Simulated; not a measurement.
# Grüneisen parameters and expansion of TaC (Fm-3m), part 3 of 4

Aim: how the vibrations of TaC shift with volume, and the expansion that follows.

DFT LDA, scalar-relativistic, plane waves, PAW; PAW set soft_1.

So far, highest frequency (cm⁻¹): step 5 (phonons, V/V0 1) 707.

The database entry behind the starting cell differs from later determinations by our own check (0.1 to 0.3 % short, probably kX units), so it need not match the best structure at ambient conditions.

**9. Phonons, V/V0 0.985**

The same q-mesh and k-mesh are kept at every volume, so that much of their error can cancel in the differences.

Contents of input.yaml:

```yaml
crystal:
  lattice:
    - [0.0, 2.1957943338, 2.1957943338]
    - [2.1957943338, 0.0, 2.1957943338]
    - [2.1957943338, 2.1957943338, 0.0]
  atoms:
    - { symbol: Ta, position: [0.0, 0.0, 0.0] }
    - { symbol: C, position: [0.5, 0.5, 0.5] }
kpoints:
  mp_grid: { grid: [16, 16, 16] }
hamiltonian:
  xc: lda
  pseudopotentials: { kind: paw, paw: { folder: soft_1 }, xc_functional: pbe }
scf:
  occupations: { method: methfessel_paxton, width: 0.2 }
  lower_state_search: "off"
output:
  eigenvalues: true
phonons:
  method: dfpt
  qmesh: [4, 4, 4]
  temperatures: { t_max: 1000, t_step: 50 }
  qpath:
    path:
      - [[0.0, 0.0, 0.0], [0.5, 0.0, 0.5], [0.625, 0.25, 0.625]]
      - [[0.375, 0.375, 0.75], [0.0, 0.0, 0.0], [0.5, 0.5, 0.5], [0.5, 0.25, 0.75], [0.5, 0.0, 0.5]]
    npoints: 10
```

Started as:

```console
> dft run input.yaml --threads 8 --pin off --max-ram 16384MiB --backend cpu --events-out ev --progress --plain --runs-dir out
```

Numbers of over 12 decimals in the logs are rounded to 6 here.

What it wrote:

```text
[...]
Crystal: 2 atoms, lattice volume = 21.174 Å³
Basis set: ecut = 420 eV, 411 PW (Γ), exchange–correlation on 48×48×48 points (8 copies of the dense FFT grid, shifted against one another)
Bands: 13, of which v1, the nominal top of the filled ones, is band 9 counted from 1 (8 counted from 0)
Symmetry: 48 space group operations
k-points: 145 of 4096
[...]
k-point 144: bands = [... 5 lower, 15.0411, 15.4464, 15.4464, 22.1808, 22.1808, 24.8486, 25.7947, 27.4212, ... 4 higher]
[...]
ASR residual: 1.425e-4 → 0.000e0 eV/Å²; symmetrization residual: 9.366e-7 eV/Å²
  ASR residual per site (eV/Å²): 6.57e-5 1.43e-4
  Γ frequencies (cm⁻¹): 0.00 0.00 0.00 591.01 591.01 591.01
--- Phonons (arbitrary-q DFPT): 8 irreducible q on the 4×4×4 mesh ---
[...]
interpolated dispersion: 62 rows × 6 modes
[...]
[key lines of the parts left out:]
SCF converged after 8 iterations
Free energy (F): -9927.728218 eV
Fermi energy:    20.455381 eV
```

It took 2.3 min on 8 threads of Arm Neoverse V1, shared host; peak memory 3.1 GiB.

No LO-TO term. Phonon branches along the path, in cm⁻¹:

```
    point  branch 1  branch 2  branch 3  branch 4  branch 5  branch 6
        Γ         0         0         0       591       591       591
  halfway       121       121       163       603       603       693
        X       159       159       186       626       626       661
  halfway       158       169       183       633       636       651
        U       148       176       176       629       648       660
jump to K       148       176       176       629       648       660
  halfway       115       133       166       603       643       693
        Γ         0         0         0       591       591       591
  halfway       114       114       174       626       626       674
        L       106       106       160       662       662       721
  halfway       130       146       175       645       650       687
        W       149       174       174       630       630       665
  halfway       159       170       180       632       644       646
        X       159       159       186       626       626       661
```

The phonon branches as a text plot (rows in cm⁻¹):

```
    706 |      **            ****            *********
    676 |    **  *****     **    *          *    ***  ******
    646 |   *         *********** **       * **** *******   *****
    616 |  *   ********   ***********    ****            ***  ***
    586 |******                  *********
    556 |
    526 |
    496 |
    466 |
    436 |
    406 |
    376 |
    346 |
    315 |
    285 |
    255 |
    225 |
    195 |         *******                    *                ***
    165 |    *********************         ** *******************
    135 |   *  ***        ***  ** **      *         ********
    105 |  * **              ********    * **********
     75 | * *                       *     *
     45 |  *                         *  **
     15 |**                           **
         Γ           X  U|K            Γ         L        W     X
```

No mode is imaginary beyond numerical noise at the solved wavevectors. The highest zone-centre mode (no LO–TO term) moved by +2.9 % for a volume change of -1.5 %.

**10. Single point at a scaled cell, V/V0 1.03**

Symmetry fixes every atom, so a single point at the scaled cell gives the energy and pressure of this member.

input.yaml, the sections that differ from step 9:

```yaml
crystal:
  lattice:
    - [0.0, 2.228736154, 2.228736154]
    - [2.228736154, 0.0, 2.228736154]
    - [2.228736154, 2.228736154, 0.0]
  atoms:
    - { symbol: Ta, position: [0.0, 0.0, 0.0] }
    - { symbol: C, position: [0.5, 0.5, 0.5] }
output:
  forces: true
  stress: true
  eigenvalues: true
# kpoints, hamiltonian, scf: as in step 9
# phonons: removed
```

What it wrote:

```text
[...]
Crystal: 2 atoms, lattice volume = 22.141 Å³
Basis set: ecut = 420 eV, 411 PW (Γ)
Bands: 13, of which v1, the nominal top of the filled ones, is band 9 counted from 1 (8 counted from 0)
Symmetry: 48 space group operations
[...]
k-points: 145 of 4096
[...]
--- Band table (eV; the first three rows and the last of 145) ---
  k-point 0: bands = [... 5 lower, 18.1647, 18.1647, 18.1647, 19.0610, 19.0610, 19.0610, 20.1577, 20.1577]
  k-point 1: bands = [... 5 lower, 17.5852, 17.9267, 17.9267, 18.6737, 18.6737, 19.4114, 21.0004, 21.0004]
  k-point 2: bands = [... 5 lower, 16.5745, 17.0715, 17.0715, 18.8307, 18.8307, 19.8256, 22.3408, 22.3408]
  k-point 144: bands = [... 5 lower, 14.2572, 14.5921, 14.5921, 21.1182, 21.1182, 23.5785, 24.4402, 25.9331]
[key lines of the parts left out:]
SCF converged after 6 iterations
Free energy (F): -9927.713157 eV
Fermi energy:    19.485879 eV
P = ⅓ Tr σ = -9.9962 GPa (-99.962 kbar)
```

Wall time 0.63 s (8 threads); peak memory 0.33 GiB; 3 s of CPU time.

The run ends at a pressure of -10.00 GPa.

**11. Lattice dynamics at this volume, V/V0 1.03**

Phonons at this volume give one point of F(V, T); meshes stay fixed along the series.

Edit input.yaml of step 10 so:

```diff
@@ -17,4 +17,11 @@
 output:
-  forces: true
-  stress: true
   eigenvalues: true
+phonons:
+  method: dfpt
+  qmesh: [4, 4, 4]
+  temperatures: { t_max: 1000, t_step: 50 }
+  qpath:
+    path:
+      - [[0.0, 0.0, 0.0], [0.5, 0.0, 0.5], [0.625, 0.25, 0.625]]
+      - [[0.375, 0.375, 0.75], [0.0, 0.0, 0.0], [0.5, 0.5, 0.5], [0.5, 0.25, 0.75], [0.5, 0.0, 0.5]]
+    npoints: 10
```

What it wrote:

```text
[...]
Crystal: 2 atoms, lattice volume = 22.141 Å³
Basis set: ecut = 420 eV, 411 PW (Γ), exchange–correlation on 48×48×48 points (8 copies of the dense FFT grid, shifted against one another)
Bands: 13, of which v1, the nominal top of the filled ones, is band 9 counted from 1 (8 counted from 0)
Symmetry: 48 space group operations
k-points: 145 of 4096
[...]
k-point 144: bands = [... 5 lower, 14.2573, 14.5921, 14.5921, 21.1184, 21.1184, 23.5787, 24.4403, 25.9334, ... 4 higher]
[...]
ASR residual: 1.316e-4 → 0.000e0 eV/Å²; symmetrization residual: 1.032e-6 eV/Å²
  ASR residual per site (eV/Å²): 9.42e-5 1.32e-4
  Γ frequencies (cm⁻¹): 0.00 0.00 0.00 541.66 541.66 541.66
--- Phonons (arbitrary-q DFPT): 8 irreducible q on the 4×4×4 mesh ---
[...]
interpolated dispersion: 62 rows × 6 modes
[...]
[key lines of the parts left out:]
SCF converged after 8 iterations
Free energy (F): -9927.713157 eV
Fermi energy:    19.486000 eV
```

Elapsed: 2.3 min, on 8 threads; peak memory 3.2 GiB.

No LO-TO term. The phonon branches at the labelled points (cm⁻¹):

```
    point  branch 1  branch 2  branch 3  branch 4  branch 5  branch 6
        Γ         0         0         0       542       542       542
  halfway       116       116       146       555       555       649
        X       150       150       171       580       580       617
  halfway       148       158       169       588       590       607
        U       135       162       164       586       605       616
jump to K       135       162       164       586       605       616
  halfway        99       128       151       556       599       650
        Γ         0         0         0       542       542       542
  halfway       103       103       162       580       580       630
        L        88        88       142       618       618       679
  halfway       114       132       160       601       607       645
        W       132       162       162       585       585       623
  halfway       146       161       167       586       600       602
        X       150       150       171       580       580       617
```

The phonon branches as a text plot (rows in cm⁻¹):

```
    665 |                    ***              ********
    636 |    *******       **   **          **        *****
    608 |   *       ************* **       *  **********   ******
    580 |  *     ******* ****    ****     ****          *********
    551 |********            **************
    523 |
    495 |
    467 |
    438 |
    410 |
    382 |
    353 |
    325 |
    297 |
    269 |
    240 |
    212 |
    184 |            **                                        **
    156 |      *******************         **********************
    127 |   *****        *** **** **      *          ********
     99 |  * **             *********    * ***********
     71 |   *                       *     *
     42 | **                         *  **
     14 |*                            **
         Γ           X  U|K            Γ         L        W     X
```

No mode is imaginary beyond numerical noise at the solved wavevectors. The highest zone-centre mode (no LO–TO term) moved by -5.7 % for a volume change of +3.0 %.

**12. A cell at another volume, V/V0 0.97**

Symmetry fixes every atom, so a single point at the scaled cell gives the energy and pressure of this member.

The cell differs from the one that the last finished run ended in (a 3.152 → 3.089 Å, b 3.152 → 3.089 Å, c 3.152 → 3.089 Å).

input.yaml, the sections that differ from step 11:

```yaml
crystal:
  lattice:
    - [0.0, 2.1845911066, 2.1845911066]
    - [2.1845911066, 0.0, 2.1845911066]
    - [2.1845911066, 2.1845911066, 0.0]
  atoms:
    - { symbol: Ta, position: [0.0, 0.0, 0.0] }
    - { symbol: C, position: [0.5, 0.5, 0.5] }
output:
  forces: true
  stress: true
  eigenvalues: true
  write_density: true
  write_potential: true
  elf: true
  volumetric_format: npy
# kpoints, hamiltonian, scf: as in step 11
# phonons: removed
```

What it wrote:

```text
[...]
Crystal: 2 atoms, lattice volume = 20.852 Å³
Basis set: ecut = 420 eV, 411 PW (Γ)
Bands: 13, of which v1, the nominal top of the filled ones, is band 9 counted from 1 (8 counted from 0)
Symmetry: 48 space group operations
[...]
k-points: 145 of 4096
[...]
--- Band table (eV; the first three rows and the last of 145) ---
  k-point 0: bands = [... 5 lower, 19.3721, 19.3721, 19.3721, 20.3438, 20.3438, 20.3438, 21.5499, 21.5499]
  k-point 1: bands = [... 5 lower, 18.7724, 19.1334, 19.1334, 19.9296, 19.9296, 20.7174, 22.4378, 22.4378]
  k-point 2: bands = [... 5 lower, 17.7289, 18.2377, 18.2377, 20.0918, 20.0918, 21.1679, 23.8652, 23.8652]
  k-point 144: bands = [... 5 lower, 15.3170, 15.7495, 15.7495, 22.5542, 22.5542, 25.2960, 26.2726, 27.9466]
[key lines of the parts left out:]
SCF converged after 6 iterations
Free energy (F): -9927.710905 eV
Fermi energy:    20.796088 eV
P = ⅓ Tr σ = 11.6763 GPa (116.763 kbar)
```

It took 0.77 s on 8 threads; peak memory 0.33 GiB.

The run ends at a pressure of 11.68 GPa.

**13. Lattice dynamics at this volume, V/V0 0.97**

The same q-mesh and k-mesh are kept at every volume, so that much of their error can cancel in the differences.

input.yaml, the sections that differ from step 12:

```yaml
output:
  eigenvalues: true
phonons:
  method: dfpt
  qmesh: [4, 4, 4]
  temperatures: { t_max: 1000, t_step: 50 }
  qpath:
    path:
      - [[0.0, 0.0, 0.0], [0.5, 0.0, 0.5], [0.625, 0.25, 0.625]]
      - [[0.375, 0.375, 0.75], [0.0, 0.0, 0.0], [0.5, 0.5, 0.5], [0.5, 0.25, 0.75], [0.5, 0.0, 0.5]]
    npoints: 10
# crystal, kpoints, hamiltonian, scf: as in step 12
```

What it wrote:

```text
[...]
Crystal: 2 atoms, lattice volume = 20.852 Å³
Basis set: ecut = 420 eV, 411 PW (Γ), exchange–correlation on 48×48×48 points (8 copies of the dense FFT grid, shifted against one another)
Bands: 13, of which v1, the nominal top of the filled ones, is band 9 counted from 1 (8 counted from 0)
Symmetry: 48 space group operations
k-points: 145 of 4096
[...]
k-point 144: bands = [... 5 lower, 15.3170, 15.7495, 15.7495, 22.5542, 22.5542, 25.2960, 26.2726, 27.9466, ... 4 higher]
[...]
ASR residual: 1.447e-4 → 0.000e0 eV/Å²; symmetrization residual: 8.375e-7 eV/Å²
  ASR residual per site (eV/Å²): 6.92e-5 1.45e-4
  Γ frequencies (cm⁻¹): 0.00 0.00 0.00 607.99 607.99 607.99
--- Phonons (arbitrary-q DFPT): 8 irreducible q on the 4×4×4 mesh ---
[...]
interpolated dispersion: 62 rows × 6 modes
[...]
[key lines of the parts left out:]
SCF converged after 8 iterations
Free energy (F): -9927.710905 eV
Fermi energy:    20.796089 eV
```

Elapsed: 2.3 min, on 8 threads; peak memory 3.1 GiB; 16 min of CPU time.

No mode is imaginary beyond numerical noise at the solved wavevectors. The highest zone-centre mode (no LO–TO term) moved by +5.9 % for a volume change of -3.0 %.

**14. Single point at a scaled cell, V/V0 1.05**

Symmetry fixes every atom, so a single point at the scaled cell gives the energy and pressure of this member.

The cell differs from the one that the last finished run ended in (a 3.089 → 3.172 Å, b 3.089 → 3.172 Å, c 3.089 → 3.172 Å).

input.yaml, the sections that differ from step 13:

```yaml
crystal:
  lattice:
    - [0.0, 2.2430692563, 2.2430692563]
    - [2.2430692563, 0.0, 2.2430692563]
    - [2.2430692563, 2.2430692563, 0.0]
  atoms:
    - { symbol: Ta, position: [0.0, 0.0, 0.0] }
    - { symbol: C, position: [0.5, 0.5, 0.5] }
output:
  forces: true
  stress: true
  eigenvalues: true
# kpoints, hamiltonian, scf: as in step 13
# phonons: removed
```

What it wrote:

```text
[...]
Crystal: 2 atoms, lattice volume = 22.571 Å³
Basis set: ecut = 420 eV, 459 PW (Γ)
Bands: 13, of which v1, the nominal top of the filled ones, is band 9 counted from 1 (8 counted from 0)
Symmetry: 48 space group operations
[...]
k-points: 145 of 4096
[...]
--- Band table (eV; the first three rows and the last of 145) ---
  k-point 0: bands = [... 5 lower, 17.7885, 17.7885, 17.7885, 18.6622, 18.6622, 18.6622, 19.7251, 19.7251]
  k-point 1: bands = [... 5 lower, 17.2160, 17.5513, 17.5513, 18.2831, 18.2831, 19.0057, 20.5541, 20.5541]
  k-point 2: bands = [... 5 lower, 16.2160, 16.7092, 16.7092, 18.4380, 18.4380, 19.4079, 21.8677, 21.8677]
  k-point 144: bands = [... 5 lower, 13.9288, 14.2369, 14.2369, 20.6724, 20.6724, 23.0467, 23.8739, 25.3116]
[key lines of the parts left out:]
SCF converged after 7 iterations
Free energy (F): -9927.678354 eV
Fermi energy:    19.078566 eV
P = ⅓ Tr σ = -15.8440 GPa (-158.440 kbar)
```

It took 0.68 s on 8 threads; peak memory 0.33 GiB.

The run ends at a pressure of -15.84 GPa.

**15. Phonons, V/V0 1.05**

The same q-mesh and k-mesh are kept at every volume, so that much of their error can cancel in the differences.

Edit input.yaml of step 14 so:

```diff
@@ -17,4 +17,11 @@
 output:
-  forces: true
-  stress: true
   eigenvalues: true
+phonons:
+  method: dfpt
+  qmesh: [4, 4, 4]
+  temperatures: { t_max: 1000, t_step: 50 }
+  qpath:
+    path:
+      - [[0.0, 0.0, 0.0], [0.5, 0.0, 0.5], [0.625, 0.25, 0.625]]
+      - [[0.375, 0.375, 0.75], [0.0, 0.0, 0.0], [0.5, 0.5, 0.5], [0.5, 0.25, 0.75], [0.5, 0.0, 0.5]]
+    npoints: 10
```

What it wrote:

```text
[...]
Crystal: 2 atoms, lattice volume = 22.571 Å³
Basis set: ecut = 420 eV, 459 PW (Γ), exchange–correlation on 48×48×48 points (8 copies of the dense FFT grid, shifted against one another)
Bands: 13, of which v1, the nominal top of the filled ones, is band 9 counted from 1 (8 counted from 0)
Symmetry: 48 space group operations
k-points: 145 of 4096
[...]
k-point 144: bands = [... 5 lower, 13.9288, 14.2369, 14.2369, 20.6724, 20.6724, 23.0467, 23.8739, 25.3116, ... 4 higher]
[...]
ASR residual: 1.273e-4 → 0.000e0 eV/Å²; symmetrization residual: 1.082e-6 eV/Å²
  ASR residual per site (eV/Å²): 9.40e-5 1.27e-4
  Γ frequencies (cm⁻¹): 0.00 0.00 0.00 520.43 520.43 520.43
--- Phonons (arbitrary-q DFPT): 8 irreducible q on the 4×4×4 mesh ---
[...]
interpolated dispersion: 62 rows × 6 modes
[...]
[key lines of the parts left out:]
SCF converged after 8 iterations
Free energy (F): -9927.678355 eV
Fermi energy:    19.078575 eV
```

It took 2.4 min on 8 threads; peak memory 3.3 GiB.

No mode is imaginary beyond numerical noise at the solved wavevectors. The highest zone-centre mode (no LO–TO term) moved by -9.4 % for a volume change of +5.0 %.

[end of part 3 of 4]

[Logs are printed without paths, hosts, clocks, repeated set-up lines and the standing remarks that a program may print on its own settings, such as how far it seeks lower states.]

[Hosts, paths, dates, database ids (printed as entryN), source tags and the programs' standing remarks are cut or masked in the printed files.]

[A step with changed settings may run another functional than the one named; its input shows which.]

[Of the runs on displaced cells, only some may be shown.]
